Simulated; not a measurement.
# Charge state −2 of Ga_C in C (Fd-3m), part 2 of 2

Aim: the structure, spin and electronic states of Ga_C in C (Fd-3m) with charge −2. The model is a cell of 128 host atoms with 1 C taken out and 1 Ga put in.

Plane-wave PAW DFT, PBEsol; relaxation and single points of a defect supercell at fixed charge in a uniform background.

So far: The starting structure; Relaxation, PBEsol.

## 3. Single point on the relaxed structure

Level of this step: plane-wave PAW DFT, PBEsol; single point of a charged defect supercell on the structure relaxed with PBEsol; PAW set soft_1.

Defect states can disperse in a cell of this size, so the energy is taken again at a 2×2×2 shifted mesh, on the relaxed structure. This run also reports how far each state near the gap is spread, and the spin density at the nuclei.

The sampling is now a 2×2×2 shifted mesh.

qm2_M1.point/input.yaml reads:

```yaml
crystal:
  checkpoint: "../qm2_M1.relax.run"
  host: checkpoint
total_charge: -2
basis:
  ecutwfc: 420
  xc_grid: 2
hamiltonian:
  xc: pbesol
  pseudopotentials: { kind: paw, paw: { folder: soft_1 }, xc_functional: pbe }
kpoints:
  mp_grid: { grid: [2, 2, 2], shift: [0.5, 0.5, 0.5] }
magnetization:
  spin_polarized: true
  initial_magnetization: 1
  spin_locking: { lock_magnetization: hard }
scf:
  occupations: { method: fermi_dirac, width: 0.01 }
  max_iter: 80
output:
  forces: true
  eigenvalues: true
  charged_corrections:
    epsilon: 5.87
    static_epsilon: 5.87
    defect_position: [0.5, 0.5, 0.5]
  eigenstates: { localisation: true }
  populations: true
  efg: {}
checkpoint:
  read: "../qm2_M1.relax.run"
  write: "../qm2_M1.point.run"
  compress: false
  write_wavefunctions: false
  write_every: 100000
```

Command:

```
> dft run input.yaml --threads 4 --pin off --max-ram 7536MiB --backend cpu --events-out ev --progress --plain --runs-dir out
```

Numbers of over 12 decimals in the logs are rounded to 6 here.

The log of the run:

```text
[...]
crystal.checkpoint: the structure is that of <dir>, a `relax` run, at its step 7: its result, under pbesol at a charge of -2 e; 128 atoms read, 0 with a starting moment; crystal.structure_sha256 for this input is
[...]
Crystal: 128 atoms, lattice volume = 718.100 Å³
Basis set: ecut = 420 eV, 14163 PW (Γ), exchange–correlation on 144×144×144 points (8 copies of the dense FFT grid, shifted against one another)
Bands: 390, of which v1, the nominal top of the filled ones, is band 262 counted from 1 (261 counted from 0)
Symmetry: 1 space group operations
[...]
k-points: 4 of 8 (time reversal used)
[...]
Starting moments: Σ|m| = 1 μB on 128 of 128 sites; this step starts from the density that it was given
[...]
iter 1 solved again at ethr=8.99e-6 eV; its pass at ethr=3.10e-3 eV (dr2=4.70e-2 eV) is discarded
[...]
SCF iter   9: F=-35029.282426 eV  HF=-35029.282426 eV  |F-HF|=7.28e-12  |Δ(HF+E_count)|=  8.73e-11  Δρ=5.54e-8 (↑5.44e-8 ↓5.54e-8)  dr2=4.95e-11  dr2_m=2.14e-12  M=1.000 μB ∫|m|=1.000 μB  ethr=1.00e-12  ⟨swp⟩=1.0  Hψ=7329  notcnv=0
SCF 1 converged in 9 iterations: F = -35029.282426 eV  dr2 = 4.95e-11
[...]
SCF converged after 9 iterations
Stability checked in part: among states of this total moment the steps that led to this state did not find it unstable. No probe was made; neither looks for a lower state of another moment (fixed_total_moment; see scf.lower_state_search)
an eigenvalue changed by more than its tolerance at an iteration that met the thresholds in force, so the SCF went on 1 time: the last check was not made
the last check of whether an eigenvalue changes by more than its tolerance under the output density was not made (no_room)
Magnetization: 1.0000 μB (262.0000 up, 261.0000 down)
Absolute magnetization: 1.0000 μB (∫|ρ↑−ρ↓|, with the PAW one-centre terms)
[...]
Per-site moments (μB) at R_I (Å): [(0.00304026, 0.635190), (0.00287525, 0.634845), (0.00313593, 0.634130), [... 125 left out ...]
Free energy (F): -35029.282426 eV
[...]
Internal energy: -35029.275870 eV  (E = F + TS)
E sigma→0 (E₀):  -35029.279148 eV
Entropy (-TS):   -0.006556 eV (-0.051 meV/atom)
Fermi energy:    18.011886 (↑ 18.016014, ↓ 16.147448) eV
[...]
--- Forces (eV/Å), atoms counted from 1 ---
  atom   1  C     -0.01416158     0.03729036    -0.01461484
  atom   2  C      0.01833000    -0.04305450     0.01649515
  [... 50 atoms left out ...]
  atom  53  C     -0.20391250     0.09758224     0.06991912
  atom  54  C      0.02405617     0.04681708     0.03118074
  atom  55  C      0.01541116     0.00962151     0.08366245
  [... 5 atoms left out ...]
  atom  61  C     -0.07203082     0.22734294     0.16187910
  [... 16 atoms left out ...]
  atom  78  C     -0.03311226    -0.07258867    -0.03451215
  [... 5 atoms left out ...]
  atom  84  C      0.03028071     0.04737536     0.02078392
  atom  85  Ga     0.02219112     0.04542415     0.02997033
  atom  86  C     -0.07870996    -0.11417916    -0.08198759
  atom  87  C     -0.00159283    -0.01211929    -0.06517820
  [... 5 atoms left out ...]
  atom  93  C      0.03963677     0.00994167     0.04028725
  [... 35 atoms left out ...]
  max |Σ_I F_I| component: 7.60e-7 eV/Å
--- PAW observables at the nuclei: V_zz in 10²¹ V/m², potentials from the cell's mean, atoms counted from 1 ---
  [... 104 lines on atoms farther from the defect left out ...]
  atom  53  C  V_zz =    -0.831029   η = 0.2956   by run symmetry: allowed
            electrostatic potential = -419.679339 V   contact ρ = 859.973438 e/Å³   contact ρ_s (e/Å³): all electrons +0.039091, valence +0.041024
  atom  54  C  V_zz =    -4.366059   η = 0.0043   by run symmetry: allowed
[...]
atom  55  C  V_zz =    -0.807098   η = 0.2689   by run symmetry: allowed
[...]
atom  61  C  V_zz =    -0.817266   η = 0.3228   by run symmetry: allowed
[...]
atom  78  C  V_zz =    -4.377179   η = 0.0084   by run symmetry: allowed
[...]
atom  84  C  V_zz =    -4.365904   η = 0.0041   by run symmetry: allowed
[...]
atom  85  Ga V_zz =    +0.205800   η = 0.3942   by run symmetry: allowed
[...]
atom  86  C  V_zz =    -4.379460   η = 0.0022   by run symmetry: allowed
[...]
atom  87  C  V_zz =    -0.804598   η = 0.3085   by run symmetry: allowed
[...]
atom  93  C  V_zz =    -0.807627   η = 0.2752   by run symmetry: allowed
[...]
--- Charged-cell corrections in eV (Makov–Payne, q = -2.000 e, ε = 5.870) ---
[...]
E_corr1          = +1.582420  (monopole, q²α_M/2εL)
[...]
--- Band table (eV; the first three rows and the last of 8) ---
[...]
[... further k-points left out ...]
--- Löwdin populations: 128 sites ---
  site symbol       q [e]    m [muB]
     0      C      3.9996     0.0074
     1      C      4.0000     0.0075
  [... 50 atoms left out ...]
    52      C      3.9857     0.0060
    53      C      4.2821     0.0030
    54      C      3.9859     0.0059
  [... 5 atoms left out ...]
    60      C      3.9859     0.0059
  [... 16 atoms left out ...]
    77      C      4.2822     0.0030
  [... 5 atoms left out ...]
    83      C      4.2821     0.0030
    84     Ga     12.3626     0.0056
    85      C      4.2815     0.0024
    86      C      3.9856     0.0054
  [... 5 atoms left out ...]
    92      C      3.9858     0.0054
  [... 35 atoms left out ...]
  spilling = 0.003339 (of n_electrons = 523.000000)
```

Run time: 5.4 min. Hardware: 4 threads of Arm Neoverse V1, shared host; peak memory 5.6 GiB.

The column dr2 measures how far the density is from self-consistency, as an energy; F and HF (Harris–Foulkes) agree once it is small.

Under PBEsol at a 2×2×2 shifted mesh the largest force component on this structure is 0.31 eV/Å, so it isn't at rest in these settings.

From eigenstates.tsv, first k-point; energies on the run's zero. The participation number counts the atoms that a state is spread over, of 128; bands count from 0.

```csv
spin,band,energy (eV),occupation,participation,largest share on,share
down,255,12.726,1.00,107.1,C86,0.03
down,256,13.129,1.00,93.4,C54,0.04
down,257,13.131,1.00,92.9,C78,0.05
down,258,13.980,1.00,10.1,C86,0.27
down,259,14.287,1.00,13.2,C78,0.22
down,260,14.292,1.00,13.4,C84,0.17
down,261,18.103,0.00,114.0,C31,0.01
down,262,18.186,0.00,117.7,C77,0.01
down,263,18.227,0.00,117.4,C127,0.02
down,264,18.232,0.00,117.0,C125,0.01
down,265,18.236,0.00,117.3,C103,0.01
up,255,12.715,1.00,107.2,C86,0.03
up,256,13.119,1.00,93.5,C54,0.04
up,257,13.122,1.00,93.0,C78,0.05
up,258,13.972,1.00,10.1,C86,0.27
up,259,14.279,1.00,13.2,C78,0.22
up,260,14.285,1.00,13.4,C84,0.17
up,261,18.080,0.00,113.6,C31,0.01
up,262,18.165,0.00,116.4,C77,0.01
up,263,18.205,0.00,115.7,C127,0.02
up,264,18.211,0.00,117.0,C113,0.01
up,265,18.215,0.00,117.0,C94,0.01
```

Löwdin populations of the atoms near the centre, and their excess over far atoms of the same element, which can also hold differences between inequivalent host sites (the log counts sites from 0):

```csv
atom,distance from the centre (Å),electrons,excess
Ga85,0.00,12.363,-
C54,1.77,4.282,0.282
C86,1.78,4.282,0.282
C84,1.78,4.282,0.282
C78,1.78,4.282,0.282
C93,2.55,3.986,-0.014
C55,2.56,3.986,-0.014
C87,2.56,3.986,-0.014
```

The atoms' spheres hold 0.36 of the 1 μB, none over 0.01 μB.

Contact couplings A = (2/3) μ0 ge μB gN μN ρs / (2S h), for each element's most abundant magnetic isotope:

```csv
atom,isotope,distance from the centre (Å),contact spin density (e/Å³),A (MHz)
C128,13C,5.82,0.140,23.2
C43,13C,6.15,0.123,20.4
C35,13C,4.35,0.115,19.2
C119,13C,4.36,0.113,18.8
C33,13C,5.62,0.111,18.5
Ga85,69Ga,0.00,0.116,18.5
C3,13C,5.61,0.111,18.5
C41,13C,4.35,0.110,18.3
C11,13C,4.36,0.110,18.3
C9,13C,5.62,0.110,18.3
```

From the caveats of place-levels on the PBEsol run of this state at a 2×2×2 shifted mesh, each cut to its opening words:

- charge −2 (1 μB): it parts from the run at its places by a charge that spreads by about 2.2 Å along one vector (1.4 Å or more is wide), by its potential at epsilon 5.87, taken [...]
- charge −2 (1 μB): a band-filling correction moves a carrier to the host's band edge, which changes its energy by -1.140 eV
- charge −2 (1 μB): its moments are held at its close (magnetization.spin_locking), by a field of 0.004 eV a Bohr magneton, and its energy and levels are of the state that this [...]

## 4. What came out

```json
{"charge": "−2", "total moment": "1.00 μB, locked in the input", "energy gained in the first finished relaxation of this state as set up": "16.34 eV, from the randomly displaced start", "largest displacement from the ideal sites": "0.24 Å", "neighbours of Ga85": "C 1.78, C 1.78, C 1.78, C 1.78, C 2.56, C 2.56, C 2.56, C 2.56, C 2.56, C 2.56, C 2.56, C 2.56, C 2.56, C 2.56 Å", "move of Ga85 off its site": "0.00 Å", "states at the filling edge": "filled in part"}
```

At charge −2 the cell relaxes by 16.34 eV from its start (a figure that depends in part on that start) in its first finished relaxation; after the last one (PBEsol) atoms stand up to 0.24 Å from the ideal sites. place-levels (PBEsol) holds charge −2 at 1 μB, and puts (−1/−2) at 4.04 eV (with band filling) above the valence top, with a gap of 4.02 eV. The energy fell by 16.344 eV from the randomly displaced start; against the sites as typed, C86 ends farthest off, by 0.24 Å, once the mean shift is taken out. Against a neutral run at the same places, place-levels reads the difference in charge as wide (2.24 Å where it is widest against the cell, wide from 1.42 Å); the carrier so read can be that of either run. Under PBEsol at a 2×2×2 shifted mesh, some levels at the filling edge are filled in part, under a smearing of 0.01 eV. Under PBEsol at a 2×2×2 shifted mesh, the place-levels run that reads this state adds a band-filling term of -1.14 eV, which it does where it finds carriers beyond a band edge of the host. Under PBEsol the spin or a carrier reads as spread out; as far as it is, those hyperfine couplings shrink as the cell grows and aren't those of a centre alone. Keep in mind: PBEsol makes the gap too small and tends to spread out bound carriers; force components of up to 0.31 eV/Å remain in a run at the final settings.

[Logs are printed without paths, hosts, clocks, repeated set-up lines and the standing remarks that a program may print on its own settings, such as how far it seeks lower states.]

[Hosts, paths, dates, database ids (printed as entryN), source tags and the programs' standing remarks are cut or masked in the printed files.]

[A defect's name tells the site on which it was built; relaxed atoms can leave that site.]

[For some hosts the program warned that the k-mesh of the response run may be too coarse for force constants and the static dielectric constant; such warnings are not shown here.]
